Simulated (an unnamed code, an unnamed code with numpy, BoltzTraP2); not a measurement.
# RbLuS2: hole mobility, acoustic against temperature, fitted and tested on a withheld row

System: RbLuS2, 1 Rb, 1 Lu and 2 S in the cell, space group R-3m. Cell as run: a = 7.954, b = 7.954, c = 7.954 Å, angles 29.1, 29.1, 29.1°, 4 atoms. From the study “RbLuS2: polar coupling, polarons and model mobilities”.

Method: DFT PBEsol, scalar-relativistic, plane waves, PAW (unnamed code). Settings shared by all rows: cutoff 420 eV. The relaxation-time mobilities include in-scattering, computed again from the inputs after a first pass without it. The continuum model cannot tell whether a carrier traps itself on a few atoms, as holes do in many halides and oxides. Two models stand side by side: the polaron model dresses the carrier and counts polar modes alone, while the relaxation-time model keeps the bare mass and adds acoustic and impurity scattering, so their mobilities need not agree. Hellwarth's formula also reads low where kT is well under the phonon energy, by about 3kT/2ħω. These are closed-form models on parabolic, isotropic bands, good for trends.

Models at n = N_ionised = 1e16 cm^-3; no intervalley or optical deformation scattering.

Computed values, one withheld:

```
temperature (K)  hole mobility, acoustic (cm²/Vs)
            100                              5430
            150                              2960
            200                              1920
            300                                 ?
            400                               679
            500                               486
            700                               293
```

Q: Choose a law, fit it, and give the withheld hole mobility, acoustic (temperature = 300 K).

**Law.** Phonon-limited mobilities often follow a power of the temperature over a limited range, a straight line of ln μ against ln T. Only rows from 200 K up are used. In symbols, ln μ = c0 + c1 ln T, with hole mobility, acoustic in cm²/Vs.

**Fit.** Least squares on 4 rows: the means are 6.01388 for ln T and 6.48677 for ln μ; the sums about the means are Sxx = 0.841449 and Sxy = -1.26245. So c1 = Sxy/Sxx = -1.5003 and c0 = 6.48677 − c1 × 6.01388 = 15.51.

```csv
temperature (K),ln T,ln μ,computed,fit,computed − fit
200,5.2983,7.5601,1920,1921.7,-1.7
400,5.9915,6.5206,679,679.2,-0.2
500,6.2146,6.1862,486,486.0,0.0
700,6.5511,5.6802,293,293.4,-0.4
```

The exponent is c1 = -1.5, so μ goes as T^-1.5 over this range. This recovers the T^(−3/2) law that the deformation-potential formula has built in.

**Prediction.** At temperature = 300 K, ln T = 5.7038, the fit gives ln μ = 6.9526, so the law predicts 1045.9 cm²/Vs. The computed value is 1050 cm²/Vs, 4.1 above the prediction (0.4 % of it). The row lies between fitted rows, so this is an interpolation.

Wall times in the study that this comes from, which may hold more runs than are used here (PBEsol, RbLuS2, 4 atoms), all on 2 threads of Intel Xeon Platinum 8259CL at 2.50GHz (Skylake/Cascade Lake), shared host:

| program | run | k-mesh | cutoff | dense mesh | runs | wall time |
| --- | --- | --- | --- | --- | --- | --- |
| unnamed code | SCF | 6×6×6 | 420 eV | – | 3 | 2.9 to 13 s each |
| unnamed code | relaxation of atoms | 9×9×9 | 420 eV | – | 1 | 31 s |
| unnamed code | SCF, dense-mesh levels and bands, from a saved state | 9×9×9 | 420 eV | 18×18×18 | 1 | 35 s |
| unnamed code | SCF and states at listed k-points, from a saved state | 9×9×9 | 420 eV | – | 1 | 16 s |
| BoltzTraP2 | BoltzTraP2 interpolation and integration | – | – | 18×18×18 | 1 | 11 s |
| unnamed code | relaxation of atoms and states at listed k-points | 6×6×6 | 420 eV | – | 6 | 13 to 24 s each |
| unnamed code | DFPT phonons | 9×9×9 | 420 eV | – | 1 | 10 min |

[Launcher and loader lines and one remark on files are left out of these logs.]

[Logs are printed without paths, hosts, clocks, repeated set-up lines and the standing remarks that a program may print on its own settings, such as how far it seeks lower states.]

[Hosts, paths, dates, database ids (printed as entryN), source tags and the programs' standing remarks are cut or masked in the printed files.]
